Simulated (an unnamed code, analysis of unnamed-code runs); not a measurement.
## H centre (neutral interstitial F) in CaF2: hyperfine coupling against experiment

Aim: the hyperfine coupling of the H centre (neutral interstitial F) in CaF2, to be set beside the measurement. Set-up: HSE06 on PBE structures, 108-site cell, PBE lattice, 420 eV, k: the single point 1/4 1/4 1/4 then the zone centre alone. The model is a cell of 108 host atoms with 1 F put in. The isotropic coupling follows from the spin density at the nucleus, the nuclear g-factor and the total spin. Exact exchange opens the gap, stiffens bonds and lessens the self-interaction error, at many times the cost.

What was measured. 19F on the interstitial side, contact part, printed as 230 G: 644.6 MHz, by EPR (spin resonance) (quoted in “Geometry and charge distribution of H centres in the fluorite structure”, 1981, S Parker, K S Song, C R A Catlow and A M Stoneham, quoting earlier work (1974)). 19F on the lattice side, contact part, printed as 221 G: 619.4 MHz, by EPR (spin resonance) (quoted in “Geometry and charge distribution of H centres in the fluorite structure”, 1981, S Parker, K S Song, C R A Catlow and A M Stoneham, quoting earlier work (1974)).

Method: plane-wave PAW DFT, PBE; relaxation of all atoms of a defect supercell, in the unnamed code.

### 1. The starting structure

The cell holds 109 atoms: 36 Ca and 73 F. Cell: a = 11.689 Å, b = 11.689 Å, c = 15.586 Å, α = 60.0°, β = 60.0°, γ = 60.0°. It derives from CaF2 (space group Fm-3m). Nearest the centre at fractional (0.332, 0.445, 0.584): F109 at 0.81 Å, F56 at 1.16 Å, Ca58 at 2.25 Å, Ca67 at 2.25 Å, Ca55 at 2.25 Å, F9 at 2.38 Å, F21 at 2.38 Å, F18 at 2.38 Å.

The host's primitive cell comes from a first run (plane-wave PAW DFT, PBE; relaxation of the host's cell and atoms): vectors of 3.896, 3.896 and 3.896 Å. That is 13.94 Å³ an atom, 2.7 % over the diffraction cell's volume. The supercell is built on it.

### 2. Relaxation, charge 0

Every later number rests on the structure around the defect, so the atoms are relaxed at the host's lattice first.

File relax/input.yaml:

```yaml
relax:
  f_tol: 0.02
  max_steps: 80
  escape_saddle: false
crystal:
  lattice:
    - [0.0, 8.26565281, 8.26565281]
    - [8.26565281, 0.0, 8.26565281]
    - [11.02087042, 11.02087042, 0.0]
  atoms:
    - { symbol: Ca, position: [0.0, 0.0, 0.0] }
    - { symbol: F, position: [0.083333333, 0.083333333, 0.0625] }
[... 3 atom lines left out ...]
    - { symbol: F, position: [0.25, 0.25, 0.4375] }
[... 2 atom lines left out ...]
    - { symbol: F, position: [0.25, 0.25, 0.6875] }
[... 1 atom line left out ...]
    - { symbol: F, position: [0.083333333, 0.083333333, 0.8125] }
    - { symbol: F, position: [0.25, 0.25, 0.9375] }
[... 5 atom lines left out ...]
    - { symbol: F, position: [0.25, 0.583333333, 0.4375] }
[... 1 atom line left out ...]
    - { symbol: F, position: [0.083333333, 0.416666667, 0.5625] }
    - { symbol: F, position: [0.25, 0.583333333, 0.6875] }
    - { symbol: Ca, position: [0.0, 0.333333333, 0.75] }
    - { symbol: F, position: [0.083333333, 0.416666667, 0.8125] }
[... 5 atom lines left out ...]
    - { symbol: F, position: [0.083333333, 0.75, 0.3125] }
    - { symbol: F, position: [0.25, 0.916666667, 0.4375] }
    - { symbol: Ca, position: [0.0, 0.666666667, 0.5] }
    - { symbol: F, position: [0.083333333, 0.75, 0.5625] }
[... 1 atom line left out ...]
    - { symbol: Ca, position: [0.0, 0.666666667, 0.75] }
    - { symbol: F, position: [0.083333333, 0.75, 0.8125] }
[... 6 atom lines left out ...]
    - { symbol: F, position: [0.583333333, 0.25, 0.4375] }
[... 1 atom line left out ...]
    - { symbol: F, position: [0.416666667, 0.083333333, 0.5625] }
    - { symbol: F, position: [0.583333333, 0.25, 0.6875] }
    - { symbol: Ca, position: [0.333333333, 0.0, 0.75] }
    - { symbol: F, position: [0.416666667, 0.083333333, 0.8125] }
[... 5 atom lines left out ...]
    - { symbol: F, position: [0.416666667, 0.416666667, 0.3125] }
    - { symbol: F, position: [0.583333333, 0.583333333, 0.4375] }
    - { symbol: Ca, position: [0.333333333, 0.333333333, 0.5] }
    - { symbol: F, position: [0.453342536, 0.404441377, 0.553331033] }
    - { symbol: F, position: [0.583333333, 0.583333333, 0.6875] }
    - { symbol: Ca, position: [0.333333333, 0.333333333, 0.75] }
    - { symbol: F, position: [0.416666667, 0.416666667, 0.8125] }
[... 4 atom lines left out ...]
    - { symbol: Ca, position: [0.333333333, 0.666666667, 0.25] }
    - { symbol: F, position: [0.416666667, 0.75, 0.3125] }
[... 1 atom line left out ...]
    - { symbol: Ca, position: [0.333333333, 0.666666667, 0.5] }
    - { symbol: F, position: [0.416666667, 0.75, 0.5625] }
    - { symbol: F, position: [0.583333333, 0.916666667, 0.6875] }
    - { symbol: Ca, position: [0.333333333, 0.666666667, 0.75] }
[... 8 atom lines left out ...]
    - { symbol: Ca, position: [0.666666667, 0.0, 0.5] }
    - { symbol: F, position: [0.75, 0.083333333, 0.5625] }
[... 1 atom line left out ...]
    - { symbol: Ca, position: [0.666666667, 0.0, 0.75] }
[... 5 atom lines left out ...]
    - { symbol: Ca, position: [0.666666667, 0.333333333, 0.25] }
    - { symbol: F, position: [0.75, 0.416666667, 0.3125] }
[... 1 atom line left out ...]
    - { symbol: Ca, position: [0.666666667, 0.333333333, 0.5] }
    - { symbol: F, position: [0.75, 0.416666667, 0.5625] }
    - { symbol: F, position: [0.916666667, 0.583333333, 0.6875] }
    - { symbol: Ca, position: [0.666666667, 0.333333333, 0.75] }
[... 5 atom lines left out ...]
    - { symbol: Ca, position: [0.666666667, 0.666666667, 0.25] }
[... 2 atom lines left out ...]
    - { symbol: Ca, position: [0.666666667, 0.666666667, 0.5] }
[... 5 atom lines left out ...]
    - { symbol: F, position: [0.247542, 0.473041, 0.604781] }
basis:
  ecutwfc: 420
  xc_grid: 2
hamiltonian:
  xc: pbe
kpoints:
  mp_grid: { grid: [1, 1, 1], shift: [0.25, 0.25, 0.25] }
magnetization:
  spin_polarized: true
  initial_magnetization: 1
  spin_locking: { lock_magnetization: hard }
scf:
  occupations: { method: fermi_dirac, width: 0.01 }
  max_iter: 120
output:
  forces: true
checkpoint:
  write: "../relax.run"
  compress: false
  write_wavefunctions: true
  write_every: 100000
```

The run is started by

```sh
> dft run input.yaml --threads 8 --pin off --max-ram 14131MiB --backend cpu --events-out ev --progress --plain --runs-dir out
```

Numbers of over 12 decimals in the logs are rounded to 6 here.

What it wrote:

```text
[... repeated set-up lines and file paths are left out, and long positions are rounded to six places ...]
Engine: dft, aarch64-unknown-linux-gnu
Pseudopotentials: kind: paw
Pseudopotential: Ca, paw, valence charge 10, recommended cutoff 420 eV (normal), Ca.paw
Pseudopotential: F, paw, valence charge 7, recommended cutoff 420 eV (normal), F.paw
Functional definition: PBE
  parameter kappa = 0.804
  parameter beta = 0.066725
  exchange = pbe_x(kappa = kappa, mu = beta*pi^2/3)
  correlation = pbe_c(beta = beta)
Crystal: 109 atoms, lattice volume = 1505.914 Å³
Basis set: ecut = 420 eV, 29551 PW (Γ), exchange–correlation on 160×160×216 points (8 copies of the dense FFT grid, shifted against one another)
Bands: 545, of which v1, the nominal top of the filled ones, is band 436 counted from 1 (435 counted from 0)
Symmetry: 1 space group operations
Space group: P1 (ITA 1), of the structure as read, at distance tolerance 1.1e-4 Å
Magnetic group: BNS 1.1 (UNI 1), of the structure as read, at distance tolerance 1.1e-4 Å
k-points: 1
Non-local potential: Ca, projectors of the file, l = 0: 3, l = 1: 2, l = 2: 2
Non-local potential: F, projectors of the file, l = 0: 2, l = 1: 2, l = 2: 1
PAW form: soft (Blöchl's): semilocal exchange-correlation on the pseudo side does not see the compensation charge
PAW one-centre angular grid: Ca, 110 points (default); XC on 64 Gauss nodes
PAW one-centre angular grid: F, 110 points (default); XC on 64 Gauss nodes
Initial density: superposition of atomic densities (chi_scale 0.1, normalization cell, long waves kept (reshape's long-wave potential 0.36 eV rms))
Starting moments: Σ|m| = 1 μB on 109 of 109 sites
Initial wavefunctions: pseudopotential atomic-orbital guess
Functional: x = pbe(κ = 0.804, μ = 0.219515), c = pbe(β = 0.066725)
SCF iter   1: F=—  HF=-124748.889034 eV  |F-HF|=—  |Δ(HF+E_count)|=         —  Δρ=8.20e-2 (↑7.93e-2 ↓8.20e-2)  dr2=3.96e2  dr2_m=8.74e-1  M=1.000 μB ∫|m|=1.087 μB  β_m=0.30  ethr=3.10e-3  ⟨swp⟩=11.0  Hψ=6466  notcnv=0
preconditioner: auto → Resta (q_TF=auto, 2.490 Å⁻¹)  ε∞=11.8  [insulator: Δε(μ)=0.410 eV  Ē_g=6.102 eV  σ=0.010 eV  W_gap=1.00  n_scr=404 (ndim 8)  ℏωp=20.0 eV  f_vac=0.000  D(μ)=0.00/eV (n_scr^D=0)  ε∞_Penn≈11.8]
spin=Collinear: Resta preconditioning applied to the charge; magnetization (m = ρ↑ − ρ↓) channel mixes plain (no charge-response kernel on spin).
SCF iter   2: F=—  HF=-124668.222724 eV  |F-HF|=—  |Δ(HF+E_count)|=    8.07e1  Δρ=3.20e-2 (↑3.01e-2 ↓3.20e-2)  dr2=8.28e1  dr2_m=7.34e-1  M=1.000 μB ∫|m|=1.092 μB  β_m=0.39  ethr=3.10e-3  ⟨swp⟩=4.0  Hψ=2249  notcnv=0  defer=179
SCF iter   3: F=—  HF=-124645.698110 eV  |F-HF|=—  |Δ(HF+E_count)|=    2.25e1  Δρ=1.63e-2 (↑1.49e-2 ↓1.63e-2)  dr2=2.47e1  dr2_m=2.35e-1  M=1.000 μB ∫|m|=1.086 μB  β_m=0.63  ethr=3.10e-3  ⟨swp⟩=4.5  Hψ=2147  notcnv=0  defer=210
SCF iter   4: F=—  HF=-124637.069301 eV  |F-HF|=—  |Δ(HF+E_count)|=    8.63e0  Δρ=1.62e-2 (↑7.25e-3 ↓1.62e-2)  dr2=5.72e0  dr2_m=4.96e-1  M=1.000 μB ∫|m|=1.112 μB  β_m=0.60  ethr=2.84e-3  ⟨swp⟩=4.5  Hψ=1966  notcnv=0  defer=209
SCF iter   5: F=—  HF=-124636.537725 eV  |F-HF|=—  |Δ(HF+E_count)|=   5.32e-1  Δρ=5.32e-3 (↑4.08e-3 ↓5.32e-3)  dr2=1.19e0  dr2_m=2.39e-2  M=1.000 μB ∫|m|=1.094 μB  β_m=0.67  ethr=6.57e-4  ⟨swp⟩=10.0  Hψ=3354  notcnv=0  defer=208
SCF iter   6: F=—  HF=-124636.715269 eV  |F-HF|=—  |Δ(HF+E_count)|=   1.78e-1  Δρ=2.04e-3 (↑2.04e-3 ↓2.03e-3)  dr2=3.34e-1  dr2_m=1.77e-4  M=1.000 μB ∫|m|=1.094 μB  β_m=0.66  ethr=1.37e-4  ⟨swp⟩=7.0  Hψ=2541  notcnv=0  defer=211
SCF iter   7: F=—  HF=-124636.805802 eV  |F-HF|=—  |Δ(HF+E_count)|=   9.05e-2  Δρ=1.01e-3 (↑7.31e-4 ↓1.01e-3)  dr2=7.57e-2  dr2_m=1.55e-3  M=1.000 μB ∫|m|=1.091 μB  β_m=0.83  ethr=3.83e-5  ⟨swp⟩=6.0  Hψ=2099  notcnv=0  defer=212
SCF iter   8: F=—  HF=-124636.887701 eV  |F-HF|=—  |Δ(HF+E_count)|=   8.19e-2  Δρ=5.26e-4 (↑3.86e-4 ↓5.26e-4)  dr2=1.61e-2  dr2_m=2.47e-4  M=1.000 μB ∫|m|=1.089 μB  β_m=0.85  ethr=8.70e-6  ⟨swp⟩=7.0  Hψ=1740  notcnv=0  defer=212
SCF iter   9: F=—  HF=-124636.893309 eV  |F-HF|=—  |Δ(HF+E_count)|=   5.61e-3  Δρ=2.85e-4 (↑2.35e-4 ↓2.85e-4)  dr2=6.06e-3  dr2_m=2.51e-5  M=1.000 μB ∫|m|=1.089 μB  β_m=0.79  ethr=1.85e-6  ⟨swp⟩=6.0  Hψ=1913  notcnv=0  defer=212
SCF iter  10: F=—  HF=-124636.894451 eV  |F-HF|=—  |Δ(HF+E_count)|=   1.14e-3  Δρ=1.26e-4 (↑8.97e-5 ↓1.26e-4)  dr2=2.01e-3  dr2_m=2.74e-5  M=1.000 μB ∫|m|=1.089 μB  β_m=0.90  ethr=6.96e-7  ⟨swp⟩=5.5  Hψ=1949  notcnv=0  defer=208
SCF iter  11: F=—  HF=-124636.893895 eV  |F-HF|=—  |Δ(HF+E_count)|=   5.56e-4  Δρ=6.31e-5 (↑5.52e-5 ↓6.31e-5)  dr2=4.89e-4  dr2_m=2.37e-6  M=1.000 μB ∫|m|=1.089 μB  β_m=0.92  ethr=2.31e-7  ⟨swp⟩=7.0  Hψ=1546  notcnv=0  defer=208
SCF iter  12: F=—  HF=-124636.893875 eV  |F-HF|=—  |Δ(HF+E_count)|=   2.00e-5  Δρ=7.20e-5 (↑6.10e-5 ↓7.20e-5)  dr2=1.97e-4  dr2_m=3.61e-6  M=1.000 μB ∫|m|=1.089 μB  β_m=0.79  ethr=5.62e-8  ⟨swp⟩=4.5  Hψ=1906  notcnv=0  defer=208
SCF iter  13: F=—  HF=-124636.893877 eV  |F-HF|=—  |Δ(HF+E_count)|=   2.34e-6  Δρ=1.75e-5 (↑1.54e-5 ↓1.75e-5)  dr2=2.65e-5  dr2_m=5.39e-7  M=1.000 μB ∫|m|=1.089 μB  β_m=0.89  ethr=2.26e-8  ⟨swp⟩=3.5  Hψ=1795  notcnv=0  defer=208
SCF iter  14: F=-124636.893909 eV  HF=-124636.893913 eV  |F-HF|=4.86e-6  |Δ(HF+E_count)|=   3.61e-5  Δρ=1.15e-5 (↑9.53e-6 ↓1.15e-5)  dr2=6.57e-6  dr2_m=1.10e-7  M=1.000 μB ∫|m|=1.089 μB  ethr=1.15e-9  ⟨swp⟩=3.0  Hψ=2587  notcnv=0
SCF 1 converged in 14 iterations: F = -124636.893909 eV  dr2 = 6.57e-6
  greatest PAW one-centre occupation: 0.995 electrons in one spin orbital (limit 2), on the Ca atom at site 90 (counted from 0), in its partial waves of l = 0
relax step   1: F+E_penalty+E_count = -124636.89390862 eV  Δ(F+E_penalty+E_count) = +0.000e0 eV  max|allowed force component| = 1.317e0 eV/Å  Δτ_max = 0.0000 Å  (14 SCF iters, dr2 threshold 1.00e-5 eV, accepted)
[... the SCF cycles and remarks between the steps are left out from here to the last step ...]
relax step   2: F+E_penalty+E_count = -124637.40938957 eV  Δ(F+E_penalty+E_count) = -5.155e-1 eV  max|allowed force component| = 6.682e-1 eV/Å  Δτ_max = 0.1831 Å  (6 SCF iters, dr2 threshold 1.00e-4 eV, accepted)
relax step   3: F+E_penalty+E_count = -124637.61583308 eV  Δ(F+E_penalty+E_count) = -2.064e-1 eV  max|allowed force component| = 2.489e-1 eV/Å  Δτ_max = 0.1014 Å  (7 SCF iters, dr2 threshold 2.79e-5 eV, accepted)
relax step   4: F+E_penalty+E_count = -124637.69141220 eV  Δ(F+E_penalty+E_count) = -7.558e-2 eV  max|allowed force component| = 1.760e-1 eV/Å  Δτ_max = 0.2000 Å  (9 SCF iters, dr2 threshold 8.59e-6 eV, accepted)
relax step   5: F+E_penalty+E_count = -124637.71242289 eV  Δ(F+E_penalty+E_count) = -2.101e-2 eV  max|allowed force component| = 3.840e-2 eV/Å  Δτ_max = 0.0790 Å  (8 SCF iters, dr2 threshold 4.30e-6 eV, accepted)
relax step   6: F+E_penalty+E_count = -124637.71839262 eV  Δ(F+E_penalty+E_count) = -5.970e-3 eV  max|allowed force component| = 2.580e-2 eV/Å  Δτ_max = 0.0350 Å  (9 SCF iters, accepted)
relax step   7: F+E_penalty+E_count = -124637.65522729 eV  Δ(F+E_penalty+E_count) = +6.317e-2 eV  max|allowed force component| = 1.933e-1 eV/Å  Δτ_max = 0.1661 Å  (13 SCF iters, rejected (line search))
SCF iter   1: F=—  HF=-124637.773627 eV  |F-HF|=—  |Δ(HF+E_count)|=         —  Δρ=7.78e-3 (↑2.06e-3 ↓7.78e-3)  dr2=7.84e-1  dr2_m=2.03e-1  M=1.000 μB ∫|m|=1.108 μB  β_m=0.30  ethr=9.05e-4  ⟨swp⟩=6.0  Hψ=3103  notcnv=0  defer=36
SCF iter   2: F=—  HF=-124637.712139 eV  |F-HF|=—  |Δ(HF+E_count)|=   6.15e-2  Δρ=4.18e-3 (↑1.77e-3 ↓4.18e-3)  dr2=1.56e-1  dr2_m=6.20e-2  M=1.000 μB ∫|m|=1.097 μB  β_m=0.36  ethr=9.00e-5  ⟨swp⟩=2.5  Hψ=2065  notcnv=0  defer=208
SCF iter   3: F=—  HF=-124637.715521 eV  |F-HF|=—  |Δ(HF+E_count)|=   3.38e-3  Δρ=2.55e-3 (↑1.00e-3 ↓2.55e-3)  dr2=6.63e-2  dr2_m=2.49e-2  M=1.000 μB ∫|m|=1.095 μB  β_m=0.45  ethr=1.79e-5  ⟨swp⟩=2.5  Hψ=1693  notcnv=0  defer=208
SCF iter   4: F=—  HF=-124637.720598 eV  |F-HF|=—  |Δ(HF+E_count)|=   5.08e-3  Δρ=6.44e-4 (↑2.87e-4 ↓6.44e-4)  dr2=5.68e-3  dr2_m=1.45e-3  M=1.000 μB ∫|m|=1.094 μB  β_m=0.46  ethr=7.61e-6  ⟨swp⟩=3.5  Hψ=1889  notcnv=0  defer=208
SCF iter   5: F=—  HF=-124637.720998 eV  |F-HF|=—  |Δ(HF+E_count)|=   4.00e-4  Δρ=2.81e-4 (↑1.29e-4 ↓2.81e-4)  dr2=9.98e-4  dr2_m=2.42e-4  M=1.000 μB ∫|m|=1.093 μB  β_m=0.57  ethr=6.52e-7  ⟨swp⟩=2.0  Hψ=1866  notcnv=0  defer=208
SCF iter   6: F=—  HF=-124637.721079 eV  |F-HF|=—  |Δ(HF+E_count)|=   8.06e-5  Δρ=1.11e-4 (↑6.49e-5 ↓1.11e-4)  dr2=2.24e-4  dr2_m=2.99e-5  M=1.000 μB ∫|m|=1.093 μB  β_m=0.58  ethr=1.15e-7  ⟨swp⟩=2.0  Hψ=1740  notcnv=0  defer=208
SCF iter   7: F=—  HF=-124637.721077 eV  |F-HF|=—  |Δ(HF+E_count)|=   1.20e-6  Δρ=4.19e-5 (↑2.12e-5 ↓4.19e-5)  dr2=3.52e-5  dr2_m=6.05e-6  M=1.000 μB ∫|m|=1.093 μB  β_m=0.63  ethr=2.57e-8  ⟨swp⟩=2.0  Hψ=1681  notcnv=0  defer=208
SCF iter   8: F=—  HF=-124637.722686 eV  |F-HF|=—  |Δ(HF+E_count)|=   1.61e-3  Δρ=1.34e-5 (↑7.45e-6 ↓1.34e-5)  dr2=3.66e-6  dr2_m=6.15e-7  M=1.000 μB ∫|m|=1.093 μB  β_m=0.67  ethr=4.04e-9  ⟨swp⟩=2.0  Hψ=1681  notcnv=0  defer=208
SCF iter   9: F=—  HF=-124637.722688 eV  |F-HF|=—  |Δ(HF+E_count)|=   1.35e-6  Δρ=4.41e-6 (↑3.34e-6 ↓4.41e-6)  dr2=5.38e-7  dr2_m=4.38e-8  M=1.000 μB ∫|m|=1.093 μB  β_m=0.70  ethr=4.20e-10  ⟨swp⟩=2.0  Hψ=1681  notcnv=0  defer=208
SCF iter  10: F=—  HF=-124637.722688 eV  |F-HF|=—  |Δ(HF+E_count)|=   2.80e-7  Δρ=3.34e-6 (↑1.38e-6 ↓3.34e-6)  dr2=1.92e-7  dr2_m=3.00e-8  M=1.000 μB ∫|m|=1.093 μB  β_m=0.71  ethr=1.15e-11  ⟨swp⟩=3.0  Hψ=2768  notcnv=0
SCF iter  11: F=—  HF=-124637.722688 eV  |F-HF|=—  |Δ(HF+E_count)|=   4.52e-8  Δρ=2.49e-6 (↑8.04e-7 ↓2.49e-6)  dr2=1.28e-7  dr2_m=1.26e-8  M=1.000 μB ∫|m|=1.093 μB  β_m=0.59  ethr=1.15e-11  ⟨swp⟩=3.5  Hψ=2769  notcnv=0
SCF iter  12: F=-124637.722688 eV  HF=-124637.722688 eV  |F-HF|=1.11e-9  |Δ(HF+E_count)|=   1.06e-9  Δρ=5.65e-7 (↑2.62e-7 ↓5.65e-7)  dr2=7.86e-9  dr2_m=6.04e-10  M=1.000 μB ∫|m|=1.093 μB  ethr=1.15e-11  ⟨swp⟩=3.0  Hψ=2459  notcnv=0
SCF 8 converged in 12 iterations: F = -124637.722688 eV  dr2 = 7.86e-9
relax step   8: F+E_penalty+E_count = -124637.72268794 eV  Δ(F+E_penalty+E_count) = -4.295e-3 eV  max|allowed force component| = 1.702e-2 eV/Å  Δτ_max = 0.0818 Å  (12 SCF iters, accepted)
NSCF: frozen V_eff on 1 k-points
the band table was solved once a step of the walk had ended and its energy, with any forces and stress, was formed, with the checks that follow a solve (4284 applications of the Hamiltonian). They found nothing against the state; [...]
SCF converged after 12 iterations
Stability checked in part: among states of this total moment the steps that led to this state did not find it unstable. No probe was made; neither looks for a lower state of another moment (fixed_total_moment; see scf.lower_state_search)
Magnetization: 1.0000 μB (436.0000 up, 435.0000 down)
Absolute magnetization: 1.0952 μB (∫|ρ↑−ρ↓|, with the PAW one-centre terms)
Spin contamination: 0.0020 ħ² per cell (⟨S²⟩ above its minimum at these occupations)
Per-site moments (μB) at R_I (Å): [(2.882946513219708e-6, 0.976192), (3.331699272302324e-5, 0.981554), (8.227645265349919e-6, 0.982542), [... 106 left out ...]
Free energy (F): -124637.722688 eV
Harris-Foulkes:  -124637.722688 eV  (|F-HF|=1.11e-9)
Internal energy: -124637.722688 eV  (E = F + TS)
E sigma→0 (E₀):  -124637.722688 eV
Fermi energy:    3.320656 (↑ 6.771825, ↓ 3.320271) eV
--- Per-component energies (eV) ---
  E_band       = -6935.986794
  E_kinetic    = 25155.713913
  E_local      = -65576.143163  (includes V_loc(G=0)·N_el)
  E_nonlocal   = 7635.520674
  E_hartree    = 23357.565502
  E_xc         = -10836.207740
  E_vxc        = -13719.327003  (∫ρ·V_xc dr)
  E_paw        = -45540.437064  (= ΣΔE_a)
  E_vpaw       = -7147.032618  (= ΣTr[D̂ρ^β])
  E_aug_tail   = 0.149261  (compensation charges beyond the density's cutoff)
  E_ewald      = -58833.884071
  E_smearing   = -0.000000  (= −TS)
  E_closure    = -0.000000  (closes the sum)
  Σ components = -124637.722688   (vs F -124637.722688, Δ=0.00e0)
--- Forces (eV/Å), atoms counted from 1 ---
  atom   1  Ca     0.00058024     0.00149841     0.00047861
  atom   2  F      0.00406568     0.00038090     0.00211449
  [... 6 atoms left out ...]
  atom   9  F      0.00136815    -0.00024536    -0.01205629
  [... 8 atoms left out ...]
  atom  18  F     -0.00245597    -0.01556259     0.00213607
  [... 2 atoms left out ...]
  atom  21  F      0.01195652    -0.00122795    -0.00274356
  [... 1 atom left out ...]
  atom  23  F      0.00022594     0.00180932    -0.00041752
  [... 31 atoms left out ...]
  atom  55  Ca     0.00517168    -0.00283011     0.00013657
  atom  56  F      0.01203054    -0.01182969    -0.01113410
  [... 1 atom left out ...]
  atom  58  Ca     0.00307473    -0.00212823    -0.00296533
  [... 8 atoms left out ...]
  atom  67  Ca    -0.00010797    -0.00225694    -0.00480550
  [... 23 atoms left out ...]
  atom  91  Ca    -0.01025537     0.00556748     0.01019841
  [... 17 atoms left out ...]
  atom 109  F      0.00341885     0.00177522    -0.00117022
  max |Σ_I F_I| component: 3.15e-5 eV/Å
--- Band table (eV) ---
  k-point 0 ↑: bands = ["-33.1356", "-33.1285", "-33.1261", "-33.1055", [... 537 left out ...] "12.9767", "13.0473", "13.0572", "13.1129"]
  k-point 0 ↓: bands = ["-33.1365", "-33.1296", "-33.1272", "-33.1061", [... 537 left out ...] "12.9811", "13.0492", "13.0589", "13.1157"]
--- Relaxed structure (8 steps of the walk, 7 accepted, 0 SCFs on fresh bases) ---
  F+E_penalty+E_count = -124637.72268794 eV   max|allowed force component| = 1.702e-2 eV/Å
  atoms:
    - { symbol: Ca, position: [5.6463263324765724e-5, -0.000464, 9.921265624395215e-5] }
    - { symbol: F, position: [0.083494, 0.082042, 0.063008] }
    [... 6 atoms left out ...]
    - { symbol: F, position: [0.254848, 0.233645, 0.691863] }
    [... 8 atoms left out ...]
    - { symbol: F, position: [0.254794, 0.589061, 0.425287] }
    [... 2 atoms left out ...]
    - { symbol: F, position: [0.255096, 0.588977, 0.691722] }
    [... 1 atom left out ...]
    - { symbol: F, position: [0.080204, 0.412478, 0.821276] }
    [... 31 atoms left out ...]
    - { symbol: Ca, position: [0.327675, 0.333642, 0.500307] }
    - { symbol: F, position: [0.409331, 0.418947, 0.564429] }
    [... 1 atom left out ...]
    - { symbol: Ca, position: [0.327687, 0.333616, 0.753852] }
    [... 8 atoms left out ...]
    - { symbol: Ca, position: [0.327841, 0.671534, 0.500205] }
    [... 23 atoms left out ...]
    - { symbol: Ca, position: [0.673381, 0.331369, 0.498002] }
    [... 17 atoms left out ...]
    - { symbol: F, position: [0.185386, 0.493707, 0.620407] }
```

Run time: 9.6 min. Hardware: 8 threads of Arm Neoverse V1, shared host; peak memory 8.3 GiB.

(Part 1 of 2 ends here.)

[Logs are printed without paths, hosts, clocks, repeated set-up lines and the standing remarks that a program may print on its own settings, such as how far it seeks lower states.]

[Hosts, paths, dates, database ids (printed as entryN), source tags and the programs' standing remarks are cut or masked in the printed files.]

[For some hosts the program warned that the k-mesh of the response run may be too coarse for force constants and the static dielectric constant; such warnings are not shown here.]
